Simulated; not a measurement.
# Cost against accuracy in the optics of In2Te3 (model structure), part 2 of 2

Aim: to see which settings the spectrum of In2Te3 (model structure) depends on, and what each costs. The cell was made here by substitution or stacking, whether or not such a phase is known.

DFT, PBE, plane-wave PAW, default files, scalar-relativistic, independent-particle optical response without local fields.

So far. Step 4 (Open boundary along the normal): The strongest peak stays at 3.59 eV, at 3.5 times the base run's time. Step 5 (Functional PBEsol): The strongest peak goes from 3.59 to 3.51 eV, at about the same cost.

**6. Sum at the mesh points, 13×13×1**

Without k·p interpolation the sum runs over the mesh points alone, as most programs do it; it is cheaper and noisier.

This step: DFT, PBE, plane-wave PAW, default files, scalar-relativistic, independent-particle optical response without local fields.

File input.yaml:

```yaml
crystal:
  lattice:
    - [4.2636182864, 0.0005169656, 0.0]
    - [2.1302566506, 3.6930094553, 0.0]
    - [0.0, 0.0, 22.1]
  atoms:
    - { symbol: Te, position: [0.6660229495, 0.6665018708, 0.6607427889] }
    - { symbol: Te, position: [0.9991944625, 0.9997924172, 0.3392572111] }
    - { symbol: Te, position: [0.332608706, 0.333147144, 0.5] }
    - { symbol: In, position: [-0.0005885407, -0.0001392448, 0.5909560733] }
    - { symbol: In, position: [0.6658059527, 0.6664335328, 0.4090439267] }
kpoints:
  mp_grid: { grid: [10, 10, 1] }
scf:
  occupations: { method: fermi_dirac, width: 0.05 }
hamiltonian:
  xc: pbe
  pseudopotentials: { kind: paw }
output:
  optics:
    e_range: [0, 20]
    de: 0.05
    sigma: 0.1
    drude_damping: 0.1
    nscf_kmesh: { grid: [13, 13, 1] }
    kdotp_interpolation: "off"
    bands: { spectra_wanted_up_to: 20 }
```

Command:

```sh
$ dft run input.yaml --threads 4 --pin off --max-ram 8192MiB --backend cpu --events-out ev --progress --plain --runs-dir out
```

Numbers of over 12 decimals in the logs are rounded to 6 here.

The log of the run:

```text
[...]
Crystal: 5 atoms, lattice volume = 347.953 Å³
Basis set: ecut = 420 eV, 6759 PW (Γ)
Bands: 45, of which v1, the nominal top of the filled ones, is band 37 counted from 1 (36 counted from 0)
[...]
k-points: 52 of 100
[...]
SCF 1 converged in 10 iterations: F = -32136.725571 eV  dr2 = 4.39e-12
[...]
SCF converged after 10 iterations
Free energy (F): -32136.725571 eV
[...]
Fermi energy:    0.759447 eV
[...]
(head of the table of spectra)
# intraband_term = drude
# n_periodic_directions = 2
[...]
# eps1_interband_at_0_completed(xx yy zz) = 46.613406 46.540004 10.585825
# k_sum = mesh_points (output.optics.kdotp_interpolation: off)
# f_sum_interband_n_eff(xx yy zz) = 49.418658 49.419145 50.274621
# f_sum_interband_n_eff_momentum_only(xx yy zz) = 26.099075 26.099564 26.767699
# fermi_ev = 0.760719
# fermi_mp_grid = 13 13 1
# fermi_mp_shift = 0 0 0
# occupation_method = fermi_dirac
# smearing_width_ev = 5e-2
# intraband_participation_number = 23.057703 of 169 mesh points
# intraband_mesh_spread = 1.043261
# drude_damping_ev = 1e-1
[...]
# drude_plasma_energy_ev(xx yy zz) = 1.355859 1.357472 0.000000
# intraband_mesh_error_estimate(xx yy zz lowest highest) = -0.526969 -0.557886 none -0.571000 -0.510742
# f_sum_intraband_n_eff(xx yy zz) = 0.463911 0.465016 0.000000
# f_sum_n_eff(xx yy zz) = 49.882570 49.884161 50.274621 of n_electrons = 74.000000
```

Wall time 42 s (4 threads of AMD EPYC 9R45, shared host); peak memory 4.2 GiB; 2.7 min of CPU time.

Read-outs, printed or worked out from the files:

| Item | Value |
| --- | --- |
| bands summed | 167 |
| spectra valid up to | 28.48 eV |
| electrons in the f-sum | 49.88 |

The sum runs over mesh points 0.13 Å⁻¹ apart with no interpolation, so peaks are partly noise of the mesh, and the Drude plasma energy, a sum over the Fermi surface, isn't converged.

The absorbance of the free sheet has structure finer than the step of the table below, so its rows give means over 0.5 eV, whole bins alone (the curve runs from 0.3 to 20 eV). Peaks (eV: height): base run 2.40: 22.9, 2.90: 22.7, 3.60: 26.3, 4.50: 22.5, 6.60: 17.7, 18.20: 4.65; sum at the mesh points, 13×13×1 2.35: 27.7, 2.80: 23.0, 3.55: 28.3, 4.15: 24.3, 4.55: 22.7, 5.05: 20.4, 6.70: 21.5.

The runs together. Absorbance of the free sheet against photon energy; means over each step:

```
photon energy (eV)  base run (%)  sum at the mesh points, 13×13×1 (%)
               1.0          2.36                                 2.21
               1.5          5.43                                 5.83
               2.0          14.5                                 12.8
               2.5          19.2                                 19.7
               3.0          18.6                                 18.5
               3.5          20.7                                 19.0
               4.0          16.4                                 19.6
               4.5          19.1                                 17.3
               5.0          18.3                                 17.9
               5.5          11.8                                 11.9
               6.0          13.6                                 14.4
               6.5          16.6                                 16.1
               7.0          13.0                                 12.5
               7.5          10.6                                 10.7
               8.0          8.34                                 8.58
               8.5          7.74                                 7.48
               9.0          7.20                                 7.10
               9.5          6.49                                 6.78
              10.0          5.49                                 5.17
              10.5          6.19                                 6.32
              11.0          5.35                                 5.51
              11.5          4.54                                 4.41
              12.0          4.01                                 3.92
              12.5          3.41                                 3.50
              13.0          3.14                                 3.13
              13.5          2.52                                 2.50
              14.0          2.35                                 2.31
              14.5          2.48                                 2.55
              15.0          2.38                                 2.31
              15.5          2.28                                 2.28
              16.0          2.18                                 2.30
              16.5          1.87                                 1.84
              17.0          1.78                                 1.65
              17.5          2.32                                 2.41
              18.0          3.48                                 3.50
              18.5          4.14                                 4.11
              19.0          3.44                                 3.42
              19.5          2.96                                 2.96
```

**7. Coarser mesh, 6×6×1**

A change of the response mesh tests the sum over the zone.

input.yaml: that of step 6 with these lines changed.

```diff
@@ -24,4 +24,3 @@
     drude_damping: 0.1
-    nscf_kmesh: { grid: [13, 13, 1] }
-    kdotp_interpolation: "off"
+    nscf_kmesh: { grid: [6, 6, 1] }
     bands: { spectra_wanted_up_to: 20 }
```

The log of the run:

```text
[...]
Crystal: 5 atoms, lattice volume = 347.953 Å³
Basis set: ecut = 420 eV, 6759 PW (Γ)
Bands: 45, of which v1, the nominal top of the filled ones, is band 37 counted from 1 (36 counted from 0)
[...]
k-points: 52 of 100
[...]
SCF 1 converged in 10 iterations: F = -32136.725571 eV  dr2 = 4.39e-12
[...]
SCF converged after 10 iterations
Free energy (F): -32136.725571 eV
[...]
Fermi energy:    0.759447 eV
[...]
(head of the table of spectra)
# intraband_term = drude
# n_periodic_directions = 2
[...]
# eps1_interband_at_0_completed(xx yy zz) = 43.274206 43.156106 10.591018
# k_sum = mesh_cells
# eps2_relative_error = 0.0021
# drude_weight_relative_error = 0.0063
# eps1_interband_at_0_relative_error = 0.0196
# f_sum_interband_n_eff(xx yy zz) = 49.482988 49.482773 50.315274
# f_sum_interband_n_eff_momentum_only(xx yy zz) = 26.090813 26.087339 26.769063
# fermi_ev = 0.750087
# fermi_mp_grid = 6 6 1
# fermi_mp_shift = 0 0 0
# occupation_method = fermi_dirac
# smearing_width_ev = 5e-2
# drude_damping_ev = 1e-1
[...]
# drude_plasma_energy_ev(xx yy zz) = 1.819090 1.820134 0.000000
# f_sum_intraband_n_eff(xx yy zz) = 0.835054 0.836012 0.000000
# f_sum_n_eff(xx yy zz) = 50.318042 50.318785 50.315274 of n_electrons = 74.000000
```

The job ended after 70 s (4 threads; peak memory 2.4 GiB).

Numbers from this step:

| Item | Value |
| --- | --- |
| strongest absorbance peak | 3.595 eV |
| peak absorbance | 26.29 % |
| spectra valid up to | 28.49 eV |
| program's estimate of the k-sum error in Im epsilon | 0.21 % |
| electrons in the f-sum | 50.32 |

The absorbance of the free sheet has structure finer than the step of the table below, so its rows give means over 0.5 eV, whole bins alone (the curve runs from 0.3 to 20 eV). Peaks (eV: height): base run 2.40: 22.9, 2.90: 22.7, 3.60: 26.3, 4.50: 22.5, 6.60: 17.7, 18.20: 4.65; coarser mesh, 6×6×1 2.40: 22.8, 2.90: 22.6, 3.60: 26.3, 4.50: 22.5, 6.60: 17.7, 18.20: 4.66.

The runs together. The absorbance of the free sheet by photon energy; means over each step:

```csv
photon energy (eV),base run (%),"coarser mesh, 6×6×1 (%)"
1.0,2.36,2.35
1.5,5.43,5.43
2.0,14.5,14.5
2.5,19.2,19.2
3.0,18.6,18.6
3.5,20.7,20.7
4.0,16.4,16.4
4.5,19.1,19.1
5.0,18.3,18.3
5.5,11.8,11.8
6.0,13.6,13.6
6.5,16.6,16.6
7.0,13.0,13.0
7.5,10.6,10.6
8.0,8.34,8.34
8.5,7.74,7.75
9.0,7.20,7.21
9.5,6.49,6.49
10.0,5.49,5.49
10.5,6.19,6.19
11.0,5.35,5.35
11.5,4.54,4.54
12.0,4.01,4.01
12.5,3.41,3.41
13.0,3.14,3.14
13.5,2.52,2.52
14.0,2.35,2.35
14.5,2.48,2.48
15.0,2.38,2.38
15.5,2.28,2.28
16.0,2.18,2.18
16.5,1.87,1.87
17.0,1.78,1.78
17.5,2.32,2.33
18.0,3.48,3.48
18.5,4.14,4.15
19.0,3.44,3.44
19.5,2.96,2.97
```

The strongest peak stays at 3.59 eV, in 30 % of the base run's time.

**8. Uniaxial strain, x +6.0 %**

How does the response follow a deformation of the cell?

input.yaml: that of step 7 with these lines changed.

```diff
@@ -2,4 +2,4 @@
   lattice:
-    - [4.2636182864, 0.0005169656, 0.0]
-    - [2.1302566506, 3.6930094553, 0.0]
+    - [4.5194353836, 0.0005169656, 0.0]
+    - [2.2580720497, 3.6930094553, 0.0]
     - [0.0, 0.0, 22.1]
@@ -12,3 +12,3 @@
 kpoints:
-  mp_grid: { grid: [10, 10, 1] }
+  mp_grid: { grid: [9, 10, 1] }
 scf:
@@ -24,3 +24,3 @@
     drude_damping: 0.1
-    nscf_kmesh: { grid: [6, 6, 1] }
+    nscf_kmesh: { grid: [14, 14, 1] }
     bands: { spectra_wanted_up_to: 20 }
```

The log of the run:

```text
[...]
Crystal: 5 atoms, lattice volume = 368.830 Å³
Basis set: ecut = 420 eV, 7231 PW (Γ)
Bands: 45, of which v1, the nominal top of the filled ones, is band 37 counted from 1 (36 counted from 0)
[...]
k-points: 46 of 90
[...]
SCF 1 converged in 10 iterations: F = -32136.613092 eV  dr2 = 3.97e-12
[...]
SCF converged after 10 iterations
Free energy (F): -32136.613092 eV
[...]
Fermi energy:    0.351002 eV
[...]
(head of the table of spectra)
# intraband_term = drude
# n_periodic_directions = 2
[...]
# eps1_interband_at_0_completed(xx yy zz) = 26.800767 47.197502 9.945271
# k_sum = mesh_cells
# eps2_relative_error = 0.0003
# drude_weight_relative_error = 0.0019
# eps1_interband_at_0_relative_error = 0.0077
# f_sum_interband_n_eff(xx yy zz) = 49.560762 49.534505 50.369442
# f_sum_interband_n_eff_momentum_only(xx yy zz) = 26.299503 26.266077 26.814270
# fermi_ev = 0.335155
# fermi_mp_grid = 14 14 1
# fermi_mp_shift = 0 0 0
# occupation_method = fermi_dirac
# smearing_width_ev = 5e-2
# drude_damping_ev = 1e-1
[...]
# drude_plasma_energy_ev(xx yy zz) = 1.563226 1.630855 0.000000
# f_sum_intraband_n_eff(xx yy zz) = 0.653666 0.711447 0.000000
# f_sum_n_eff(xx yy zz) = 50.214428 50.245952 50.369442 of n_electrons = 74.000000
```

The job ended after 4.3 min (4 threads; peak memory 5.3 GiB).

Read-outs, printed or worked out from the files:

```
strongest absorbance peak                           : 3.482 eV
peak absorbance                                     : 28.25 %
bands summed                                        : 173
spectra valid up to                                 : 28.23 eV
program's estimate of the k-sum error in Im epsilon : 0.03 %
electrons in the f-sum                              : 50.21
```

The atoms keep their fractional positions in the strained cell; they aren't relaxed.

The strongest peak goes from 3.59 to 3.48 eV, at about the same cost.

**9. What came out**

- strongest absorbance peak: 3.59 eV
- peak absorbance: 26.3 %

What this shows: In the base run the highest peak of the absorbance, the carriers’ rise at the lowest energies apart, is 26.3 % of normally incident light, at 3.59 eV (E ∥ x, up to 20 eV). In the base run ε includes the program's bounded estimate of what the bands above those summed add. The carriers' damping of 0.1 eV is typed, not computed; it shapes the response at the lowest energies. Spin-orbit coupling is left out although heavy atoms are present. In the base run the cell is 22.1 Å high, and the in-plane polarisability is (ε − 1) times that height over 4π; a run in another cell uses its own height. The Fermi-Dirac width of 0.05 eV acts as an electron temperature of 580 K in the carriers' term. Besides steps told in other documents, this task had 1 run with a known fault of program or setting; those not told in a step above aren't shown.

[Logs are printed without paths, hosts, clocks, repeated set-up lines and the standing remarks that a program may print on its own settings, such as how far it seeks lower states.]

[Hosts, paths, dates, database ids (printed as entryN), source tags and the programs' standing remarks are cut or masked in the printed files.]
